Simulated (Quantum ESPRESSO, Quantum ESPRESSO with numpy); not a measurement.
**MgO2: band edges, effective masses and transport**

Wanted: the gap, valleys, effective masses and constant-relaxation-time transport of MgO2.

Main program and level: Quantum ESPRESSO 7.5; DFT PBEsol, scalar-relativistic, plane waves, PseudoDojo stringent norm-conserving pseudopotentials.

Report form: the programs' logs are mostly left out.

**1. The structure**

Symmetry: R-3m, No. 166, trigonal system. Conventional cell: a = 3.210 Å, b = 3.210 Å, c = 10.482 Å, α = 90.00°, β = 90.00°, γ = 120.00°. Nearest to Mg lie 6 O at 2.11 Å. O has 1 O at 1.49 Å and 3 Mg at 2.11 Å nearest. Farther neighbours and most contacts between anions are not listed.

**2. A first look on a coarse mesh**

A coarse mesh with broad smearing shows cheaply whether there is a gap and how far the cell is from rest. The later settings follow from it.

Input file probe.in:

```
 &control
    calculation='scf',
    prefix='x',
    outdir='./tmp',
    pseudo_dir='./pseudo',
    tprnfor=.true.,
    tstress=.true.,
    verbosity='high',
 /
 &system
    ibrav=0,
    nat=3,
    ntyp=2,
    ecutwfc=92.0,
    occupations='smearing',
    smearing='gaussian',
    degauss=0.01,
 /
 &electrons
    conv_thr=1.0d-07,
    mixing_beta=0.7,
    electron_maxstep=100,
 /
ATOMIC_SPECIES
 Mg     24.3050  Mg.upf
 O      15.9990  O.upf
CELL_PARAMETERS angstrom
     1.604760873    0.926509122    3.493979000
    -1.604760873    0.926509122    3.493979000
     0.000000000   -1.853018244    3.493979000
ATOMIC_POSITIONS crystal
 Mg     0.000000000   0.000000000   0.000000000
 O      0.428786000   0.428786000   0.428786000
 O      0.571214000   0.571214000   0.571214000
K_POINTS automatic
 6 6 6 0 0 0
```

Command:

```console
$ OMP_NUM_THREADS=1 mpirun -n 4 pw.x -nk 4 -in probe.in > probe.out
```

It took 5.8 s on 4 MPI ranks of Arm Neoverse V2, shared host; peak memory 0.08 GiB.

Numbers from this step:

```yaml
free_energy: -2512.3880 eV
energy_per_atom: -837.4627 eV
volume_per_atom: 10.39 Å³
pressure: -4.762 GPa
gap_on_the_ground_state_mesh: 2.172 eV
```

Force by atom:

```tsv
atom	x (eV/Å)	y (eV/Å)	z (eV/Å)	size
Mg1	0.000	0.000	0.000	0.000
O2	0.000	0.000	0.297	0.297
O3	0.000	0.000	-0.297	0.297
```

The cell starts stretched (-4.8 GPa), and the mesh shows a gap of 2.17 eV.

**3. Relaxing the structure**

Band edges move by tens of meV for each per cent of volume, so cell and ions are relaxed before anything is read from the bands.

Input file relax.in:

```
 &control
    calculation='vc-relax',
    prefix='x',
    outdir='./tmp',
    pseudo_dir='./pseudo',
    tprnfor=.true.,
    tstress=.true.,
    forc_conv_thr=2.0d-05,
    etot_conv_thr=1.0d-07,
    nstep=40,
 /
 &system
    ibrav=0,
    nat=3,
    ntyp=2,
    ecutwfc=92.0,
    occupations='fixed',
    nbnd=13,
 /
 &electrons
    conv_thr=1.0d-11,
    mixing_beta=0.7,
    electron_maxstep=100,
 /
 &ions
 /
 &cell
    press_conv_thr=0.1,
 /
ATOMIC_SPECIES
 Mg     24.3050  Mg.upf
 O      15.9990  O.upf
CELL_PARAMETERS angstrom
     1.604760873    0.926509122    3.493979000
    -1.604760873    0.926509122    3.493979000
     0.000000000   -1.853018244    3.493979000
ATOMIC_POSITIONS crystal
 Mg     0.000000000   0.000000000   0.000000000
 O      0.428786000   0.428786000   0.428786000
 O      0.571214000   0.571214000   0.571214000
K_POINTS automatic
 9 9 9 0 0 0
```

Command:

```console
$ OMP_NUM_THREADS=1 mpirun -n 4 pw.x -nk 4 -in relax.in > relax.out
```

Run time: 1.9 min. Hardware: 4 MPI ranks; peak memory 0.08 GiB.

Step by step:

```tsv
step	energy less that of the first step (eV)	largest force (eV/Å)	volume (Å³)
1	0.0000	0.2960	31.17
2	-0.0142	0.2573	30.42
3	-0.0174	0.0037	30.12
4	-0.0175	0.0225	30.07
5	-0.0176	0.0196	30.05
6	-0.0176	0.0052	30.05
7	-0.0176	0.0006	30.06
8	-0.0176	0.0003	30.06
9	-0.0175	0.0004	30.06
```

```tsv
conventional cell, symmetrised	before	after	change
a (Å)	3.210	3.169	-1.3 %
b (Å)	3.210	3.169	-1.3 %
c (Å)	10.482	10.370	-1.1 %
volume (Å³/atom)	10.39	10.02	-3.6 %
```

The relaxed structure:

```
CELL_PARAMETERS angstrom
1.58439 0.91475 3.45671
-1.58439 0.91475 3.45671
0.00000 -1.82950 3.45671
ATOMIC_POSITIONS crystal
Mg 0.00000 0.00000 0.00000
O 0.42912 0.42912 0.42912
O 0.57088 0.57088 0.57088
```

This step gave:

```
free energy                  : -2512.4055 eV
energy per atom              : -837.4685 eV
volume per atom              : 10.02 Å³
pressure                     : -0.005333 GPa
gap on the ground-state mesh : 2.490 eV
```

The relaxation ends with a largest force of 3.6e-4 eV/Å.

**4. Ground state**

The self-consistent density of the unstrained cell, on which its band runs build.

Input file scf.in:

```
 &control
    calculation='scf',
    prefix='x',
    outdir='./tmp',
    pseudo_dir='./pseudo',
    tprnfor=.true.,
    tstress=.true.,
 /
 &system
    ibrav=0,
    nat=3,
    ntyp=2,
    ecutwfc=92.0,
    occupations='fixed',
    nbnd=13,
 /
 &electrons
    conv_thr=1.0d-12,
    mixing_beta=0.7,
    electron_maxstep=100,
 /
ATOMIC_SPECIES
 Mg     24.3050  Mg.upf
 O      15.9990  O.upf
CELL_PARAMETERS angstrom
     1.584393517    0.914750024    3.456714107
    -1.584393517    0.914750024    3.456714107
     0.000000000   -1.829500047    3.456714107
ATOMIC_POSITIONS crystal
 Mg     0.000000000   0.000000000   0.000000000
 O      0.429122485   0.429122485   0.429122485
 O      0.570877515   0.570877515   0.570877515
K_POINTS automatic
 9 9 9 0 0 0
```

Command:

```console
$ OMP_NUM_THREADS=1 mpirun -n 4 pw.x -nk 4 -in scf.in > scf.out
```

The job ended after 16 s (4 MPI ranks; peak memory 0.08 GiB).

At this level the gap is 2.49 eV on the k-mesh of the self-consistent run, which can miss the band edges.

**5. Bands over the whole zone**

Transport needs the bands over the whole zone. They are solved at fixed density on 12×12×12 points, with empty bands.

nscf.in, as its differences from scf.in of step 4:

```diff
@@ -1,3 +1,4 @@
  &control
-    calculation='scf',
+  verbosity = 'high'
+    calculation='nscf',
     prefix='x',
@@ -5,6 +6,5 @@
     pseudo_dir='./pseudo',
-    tprnfor=.true.,
-    tstress=.true.,
  /
  &system
+  nbnd = 20
     ibrav=0,
@@ -14,5 +14,6 @@
     occupations='fixed',
-    nbnd=13,
  /
  &electrons
+  diago_full_acc = .true.
+  diago_thr_init = 1.0d-9
     conv_thr=1.0d-12,
@@ -33,2 +34,2 @@
 K_POINTS automatic
- 9 9 9 0 0 0
+ 12 12 12 0 0 0
```

Command:

```console
$ OMP_NUM_THREADS=1 mpirun -n 4 pw.x -nk 4 -in nscf.in > nscf.out
```

The job ended after 23 s (4 MPI ranks; peak memory 0.08 GiB; 92 s of CPU time).

This step gave:

```
gap on the band mesh : 2.418 eV
```

**6. Bands along a path**

The levels are followed along a path through the zone.

A path through the symmetry points, for the eye.

bands.in, as its differences from nscf.in of step 5:

```diff
@@ -2,3 +2,3 @@
   verbosity = 'high'
-    calculation='nscf',
+    calculation='bands',
     prefix='x',
@@ -33,3 +33,12 @@
  O      0.570877515   0.570877515   0.570877515
-K_POINTS automatic
- 12 12 12 0 0 0
+K_POINTS crystal
+ 59
+   0.000000000  0.000000000  0.000000000 1
+   0.062500000  0.062500000  0.062500000 1
+   0.125000000  0.125000000  0.125000000 1
+   0.187500000  0.187500000  0.187500000 1
+   0.250000000  0.250000000  0.250000000 1
+   0.312500000  0.312500000  0.312500000 1
+   0.375000000  0.375000000  0.375000000 1
+   0.437500000  0.437500000  0.437500000 1
+      [... 51 more points cut here ...]
```

Command:

```console
$ OMP_NUM_THREADS=1 mpirun -n 4 pw.x -nk 4 -in bands.in > bands.out
```

Elapsed: 7.8 s, on 4 MPI ranks; peak memory 0.08 GiB.

Electronic bands along the path, in eV, zero at the Fermi or highest occupied level of the dense run; v1 is the highest filled band, c1 the lowest empty one:

```tsv
point	v4	v3	v2	v1	c1	c2
Γ	-3.51	-3.51	-0.84	-0.84	4.62	4.97
halfway	-3.81	-3.81	-0.39	-0.39	3.23	5.71
T	-4.04	-4.04	0.00	0.00	2.42	4.86
halfway	-4.68	-4.35	-1.25	-0.21	3.15	6.90
H2	-5.32	-4.93	-2.16	-0.73	3.96	9.92
jump to H0	-5.32	-4.93	-2.16	-0.73	3.96	9.92
halfway	-6.05	-4.38	-1.75	-1.06	4.25	9.74
L	-6.34	-3.87	-1.31	-1.19	4.29	8.61
halfway	-4.91	-3.69	-1.14	-1.08	4.71	6.70
Γ	-3.51	-3.51	-0.84	-0.84	4.62	4.97
halfway	-4.94	-4.06	-1.48	-1.12	4.78	7.40
S0	-5.31	-5.23	-1.90	-0.93	4.05	9.63
jump to S2	-5.31	-5.23	-1.90	-0.93	4.05	9.63
halfway	-5.54	-4.86	-2.15	-0.40	3.76	8.43
F	-5.66	-4.55	-2.25	-0.14	3.64	7.75
halfway	-4.60	-4.09	-1.62	-0.44	4.21	6.99
Γ	-3.51	-3.51	-0.84	-0.84	4.62	4.97
```

On this path the gap is direct, 2.42 eV, with the valence top at T and the conduction bottom at T.

**7. Curvature at the band edges**

Central differences along 13 directions give the curvature at each extremum. Two step lengths are used, which the caption names.

Changes to bands.in since step 6:

```diff
@@ -34,11 +34,11 @@
 K_POINTS crystal
- 59
-   0.000000000  0.000000000  0.000000000 1
-   0.062500000  0.062500000  0.062500000 1
-   0.125000000  0.125000000  0.125000000 1
-   0.187500000  0.187500000  0.187500000 1
-   0.250000000  0.250000000  0.250000000 1
-   0.312500000  0.312500000  0.312500000 1
-   0.375000000  0.375000000  0.375000000 1
-   0.437500000  0.437500000  0.437500000 1
-      [... 51 more points cut here ...]
+ 106
+  -0.500000000 -0.500000000 -0.500000000 1
+  -0.489913438 -0.510086562 -0.500000000 1
+  -0.494176520 -0.494176520 -0.511646959 1
+  -0.477993875 -0.477993875 -0.477993875 1
+  -0.488749901 -0.503014455 -0.508235644 1
+  -0.496985545 -0.511250099 -0.491764356 1
+  -0.477307043 -0.491571596 -0.484439319 1
+  -0.508428404 -0.522692957 -0.515560681 1
+      [... 98 more points cut here ...]
```

The job ended after 12 s (4 MPI ranks; peak memory 0.08 GiB; 48 s of CPU time).

Numbers from this step:

```
gap                             : 2.418 eV
least direct gap at the extrema : 2.418 eV
```

Principal masses from central differences at 0.008 and 0.03 1/Å; none where several bands meet, where no mass tensor could be fitted or where the gap at the point is too small for a parabola; 0.04 and 0.08 1/Å away from Γ, extrapolated to zero step, since the plane-wave count jumps with k. Band extrema:

```tsv
band	point	k1	k2	k3	valleys in the zone	degeneracy	E - E_VBM (eV)	direct gap there (eV)	m1 (m_e)	m2 (m_e)	m3 (m_e)	DOS mass of one valley (m_e)	conductivity mass (m_e)	non-parabolicity (1/eV)
conduction	T	-0.5	-0.5	0.5	1	1	2.418	2.418	0.714	0.95	0.95	0.864	0.856	-
valence	T	-0.5	-0.5	0.5	1	2	0	2.418	-	-	-	-	-	-
```

Cartesian directions of the cell. Directional masses, by row:

```tsv
band	point	branch from the edge	offset from the edge (eV)	m along 100 (m_e)	m along 010 (m_e)	m along 001 (m_e)	m along 110 (m_e)	m along 101 (m_e)	m along 011 (m_e)	m along 111 (m_e)
conduction	T	1	0	0.95	0.95	0.714	0.95	0.816	0.816	0.856
valence	T	1	0	5.84	5.85	1.7	5.85	3.45	1.53	9.67
valence	T	2	0	0.602	0.602	1.7	0.602	0.824	1.18	0.663
```

The band alignment (eV, zero at the valence-band maximum):

```tsv
	energy (eV)
conduction T	2.42
valence T	0.00
valence T	0.00
```

The refined gap is 2.418 eV, 72 meV under the value on the ground-state mesh, which misses an extremum.

**8. Boltzmann transport at constant relaxation time**

The bands are interpolated by star functions and summed on a fine mesh. With rigid bands and one relaxation time τ, the Seebeck coefficient is free of τ and the conductivities scale with it.

This step: DFT PBEsol, scalar-relativistic, plane waves, PseudoDojo stringent norm-conserving pseudopotentials (Quantum ESPRESSO with numpy post-processing).

This step gave:

* hole density-of-states mass at 300 K: 6.44 m_e, all valleys
* electron density-of-states mass at 300 K: 0.894 m_e, all valleys; rough where light
* gap used: 2.418 eV

Rigid bands, constant relaxation time; rows that the mesh does not resolve are left out; y agrees with x. Transport, by row, the first 40 of 48 rows:

```tsv
T (K)	doping (cm^-3, + holes)	mu - E_VBM (eV)	S x (uV/K)	S z (uV/K)	sigma/tau x (1/(Ω m s))	sigma/tau z (1/(Ω m s))	kappa_e/tau x (W/(m K s))	kappa_e/tau z (W/(m K s))	S² sigma/tau x (W/(m K² s))	S² sigma/tau z (W/(m K² s))	R_H, B along z (cm³/C)	Lorenz number (1e-8 V²/K²)	conductivity mass (m_e)	minority/majority carriers	mean S with tau ~ 1/DOS (uV/K)
300	-1.00e21	2.762	-28.8	-34.1	1.89e19	3.19e19	1.35e14	2.31e14	1.57e10	3.71e10	-0.00628	2.39	1.21	1.60e-47	-11.7
300	-3.00e20	2.584	-60.2	-64.8	6.97e18	1.04e19	4.74e13	7.23e13	2.52e10	4.38e10	-0.0209	2.29	1.04	5.30e-44	-32.6
300	-1.00e20	2.496	-112.7	-116.7	2.55e18	3.64e18	1.59e13	2.33e13	3.23e10	4.96e10	-0.0627	2.1	0.968	4.90e-42	-76.2
300	-3.00e19	2.439	-194.6	-198.1	7.97e17	1.12e18	4.60e12	6.65e12	3.02e10	4.38e10	-0.209	1.95	0.936	1.50e-40	-149.6
300	-1.00e19	2.402	-281.8	-285.1	2.69e17	3.75e17	1.50e12	2.17e12	2.14e10	3.05e10	-0.628	1.89	0.926	1.80e-39	-233.5
300	-3.00e18	2.368	-382.8	-386	8.12e16	1.13e17	4.48e11	6.43e11	1.19e10	1.68e10	-2.1	1.86	0.922	2.20e-38	-333.1
300	-1.00e18	2.339	-476.6	-479.8	2.71e16	3.76e16	1.49e11	2.14e11	6.15e9	8.67e9	-6.29	1.86	0.921	2.10e-37	-426.5
300	-1.00e17	2.279	-674.7	-677.8	2.71e15	3.77e15	1.49e10	2.13e10	1.23e9	1.73e9	-62.9	1.85	0.92	2.10e-35	-624.4
300	1.00e17	0.2151	924.7	928.4	1.28e15	1.62e15	6.87e9	9.23e9	1.09e9	1.39e9	67.2	1.83	2.02	2.10e-35	882
300	1.00e18	0.1555	726.3	730	1.28e16	1.62e16	6.87e10	9.23e10	6.75e9	8.62e9	6.72	1.83	2.02	2.10e-37	683.6
300	3.00e18	0.1271	631.6	635.3	3.84e16	4.85e16	2.06e11	2.77e11	1.53e10	1.96e10	2.24	1.83	2.03	2.30e-38	589
300	1.00e19	0.0958	528	531.7	1.28e17	1.62e17	6.88e11	9.24e11	3.56e10	4.57e10	0.672	1.84	2.03	2.10e-39	485.3
300	3.00e19	0.067	433.7	437.5	3.83e17	4.85e17	2.07e12	2.78e12	7.21e10	9.28e10	0.224	1.84	2.03	2.30e-40	391
300	1.00e20	0.0343	331.1	335.2	1.27e18	1.61e18	6.97e12	9.35e12	1.40e11	1.81e11	0.0667	1.87	2.03	1.90e-41	288.4
300	3.00e20	0.0014	240.1	244.8	3.79e18	4.80e18	2.14e13	2.87e13	2.18e11	2.88e11	0.0219	1.92	2.05	1.80e-42	197.5
300	1.00e21	-0.0446	150.2	156.1	1.22e19	1.57e19	7.43e13	1.00e14	2.76e11	3.84e11	0.00631	2.06	2.1	9.20e-44	108.9
600	-1.00e21	2.753	-57.3	-67.7	1.84e19	3.16e19	2.49e14	4.44e14	6.06e10	1.45e11	-0.00634	2.29	1.23	9.00e-24	-25.7
600	-3.00e20	2.569	-112.4	-121.3	6.66e18	1.02e19	8.17e13	1.33e14	8.41e10	1.50e11	-0.0211	2.1	1.08	1.00e-21	-70.7
600	-1.00e20	2.467	-185.6	-193.6	2.39e18	3.53e18	2.72e13	4.29e13	8.22e10	1.32e11	-0.0632	1.95	1.02	2.30e-20	-137.7
600	-3.00e19	2.387	-280.3	-287.8	7.38e17	1.07e18	8.06e12	1.26e13	5.79e10	8.89e10	-0.211	1.88	0.995	3.60e-19	-229
600	-1.00e19	2.325	-372.1	-379.5	2.48e17	3.60e17	2.68e12	4.17e12	3.43e10	5.18e10	-0.632	1.85	0.988	3.50e-18	-319.7
600	-3.00e18	2.26	-474.9	-482.2	7.46e16	1.08e17	8.01e11	1.25e12	1.68e10	2.51e10	-2.11	1.85	0.986	4.10e-17	-422
600	-1.00e18	2.203	-569.3	-576.6	2.49e16	3.60e16	2.67e11	4.15e11	8.07e9	1.20e10	-6.32	1.84	0.985	3.70e-16	-516.2
600	-1.00e17	2.084	-767.5	-774.8	2.49e15	3.60e15	2.67e10	4.15e10	1.47e9	2.16e9	-63.2	1.84	0.985	3.70e-14	-714.4
600	1.00e17	0.4852	1015	1024	1.17e15	1.56e15	1.19e10	1.69e10	1.21e9	1.64e9	60.5	1.74	2.17	3.70e-14	971.5
600	1.00e18	0.3661	816.5	825.5	1.17e16	1.56e16	1.19e11	1.69e11	7.81e9	1.06e10	6.05	1.74	2.17	3.70e-16	773.1
600	3.00e18	0.3093	721.8	730.9	3.51e16	4.69e16	3.56e11	5.08e11	1.83e10	2.50e10	2.02	1.74	2.17	4.10e-17	678.4
600	1.00e19	0.247	618.1	627.2	1.17e17	1.56e17	1.19e12	1.69e12	4.47e10	6.15e10	0.605	1.74	2.17	3.70e-18	574.8
600	3.00e19	0.1899	523.6	532.7	3.51e17	4.69e17	3.56e12	5.09e12	9.62e10	1.33e11	0.201	1.74	2.17	4.10e-19	480.3
600	1.00e20	0.1266	420.4	429.5	1.17e18	1.56e18	1.19e13	1.70e13	2.06e11	2.88e11	0.0603	1.74	2.17	3.60e-20	377.4
600	3.00e20	0.0668	327.1	336.3	3.49e18	4.67e18	3.57e13	5.10e13	3.73e11	5.29e11	0.0199	1.75	2.18	3.80e-21	285
600	1.00e21	-0.0056	228.3	237.6	1.14e19	1.55e19	1.19e14	1.71e14	5.95e11	8.75e11	0.00582	1.78	2.21	2.80e-22	189.6
900	-1.00e21	2.737	-84.3	-99.7	1.77e19	3.11e19	3.36e14	6.41e14	1.26e11	3.10e11	-0.00644	2.19	1.27	1.00e-15	-42.3
900	-3.00e20	2.542	-153.8	-167.1	6.27e18	9.97e18	1.08e14	1.90e14	1.48e11	2.78e11	-0.0214	2	1.13	4.30e-14	-104.5
900	-1.00e20	2.421	-235.2	-247.5	2.22e18	3.41e18	3.62e13	6.23e13	1.23e11	2.09e11	-0.064	1.91	1.08	6.20e-13	-182.2
900	-3.00e19	2.314	-333.8	-345.7	6.81e17	1.03e18	1.08e13	1.85e13	7.58e10	1.24e11	-0.213	1.86	1.06	8.20e-12	-279
900	-1.00e19	2.224	-426.9	-438.7	2.28e17	3.46e17	3.61e12	6.15e12	4.16e10	6.66e10	-0.639	1.85	1.05	7.80e-11	-371.6
900	-3.00e18	2.13	-530.1	-541.8	6.87e16	1.04e17	1.08e12	1.84e12	1.93e10	3.05e10	-2.13	1.85	1.05	8.80e-10	-474.6
900	-1.00e18	2.044	-624.6	-636.3	2.29e16	3.46e16	3.61e11	6.14e11	8.94e9	1.40e10	-6.39	1.84	1.05	7.90e-9	-569.1
900	-1.00e17	1.865	-822.9	-834.6	2.29e15	3.46e15	3.61e10	6.14e10	1.55e9	2.41e9	-63.9	1.84	1.05	8.00e-7	-767.4
```

Mean of the diagonal. Seebeck coefficient against p-type doping:

```tsv
p-type doping (cm^-3)	300 K (μV/K)	600 K (μV/K)	900 K (μV/K)
1.0e17	926	1018	1065
1.0e18	728	820	866
3.0e18	633	725	772
1.0e19	529	621	668
3.0e19	435	527	573
1.0e20	332	423	470
3.0e20	242	330	376
1.0e21	152	231	274
```

Density of states against energy, zero at the valence-band maximum; read off at these points:

energy (eV), density of states (states/eV/cell) and a bar:
```
    -1.40       1.54 ##################
    -1.20       2.38 ############################
    -1.00       2.33 ###########################
    -0.86       2.55 ##############################
    -0.80       2.27 ###########################
    -0.60       1.91 ######################
    -0.40       1.86 ######################
    -0.20       1.69 ####################
     0.00       0.11 #
     0.20       0.00 
     0.40       0.00 
     0.60       0.00 
     0.80       0.00 
     1.00       0.00 
     1.20       0.00 
     1.40       0.00 
     1.60       0.00 
     1.80       0.00 
     2.00       0.00 
     2.20       0.00 
     2.40       0.00 
     2.60       0.10 #
     2.80       0.18 ##
     3.00       0.28 ###
     3.20       0.40 #####
     3.40       0.64 ########
     3.60       1.06 ############
     3.80       1.45 #################
```

Settings: bands on 12×12×12 points, 1094 star functions (5 a point), sums on 72×72×72; no shift of the gap.

The thermal density-of-states mass of electrons, 0.89 mₑ, agrees with 0.86 mₑ from the curvature and the valley count.

**9. What came out**

| Property | Result |
| --- | --- |
| gap | 2.418 eV, direct |
| valence-band maximum | T |
| conduction-band minimum | T |
| electron masses (mₑ) | 0.714, 0.95, 0.95 |
| hole masses along [100], from the top branch down (mₑ) | 5.84, 0.602 |
| hole masses along [001], from the top branch down (mₑ) | 1.7, 1.7 |
| Seebeck coefficient at 300 K, n-type 1e19 cm⁻³ (x, y, z) | -282, -282, -285 µV/K |
| Seebeck coefficient at 300 K, p-type 1e19 cm⁻³ (x, y, z) | 528, 528, 532 µV/K |

In words: MgO2 has a direct gap of 2.42 eV at this level, from T to T, with conductivity masses of 0.86 mₑ (from the curvature) for electrons and 2.0 mₑ (thermal average) for holes. The valence top is 2-fold degenerate, so holes have several branches whose masses depend on direction. At 1e20 cm⁻³ and 300 K the power factor over τ is larger for holes, by a factor of 4.0; equal relaxation times are assumed, which favours heavy bands. Between 1e17 and 1e18 cm⁻³ the Seebeck coefficient of holes falls by 198 µV/K, the (k/e) ln 10 = 198 µV/K a decade of a non-degenerate gas. Semilocal functionals usually give gaps that are too small, and light masses that are too light along with them.

[Launcher and loader lines and one remark on files are left out of these logs.]

[Logs are printed without paths, hosts, clocks, repeated set-up lines and the standing remarks that a program may print on its own settings, such as how far it seeks lower states.]

[Hosts, paths, dates, database ids (printed as entryN), source tags and the programs' standing remarks are cut or masked in the printed files.]
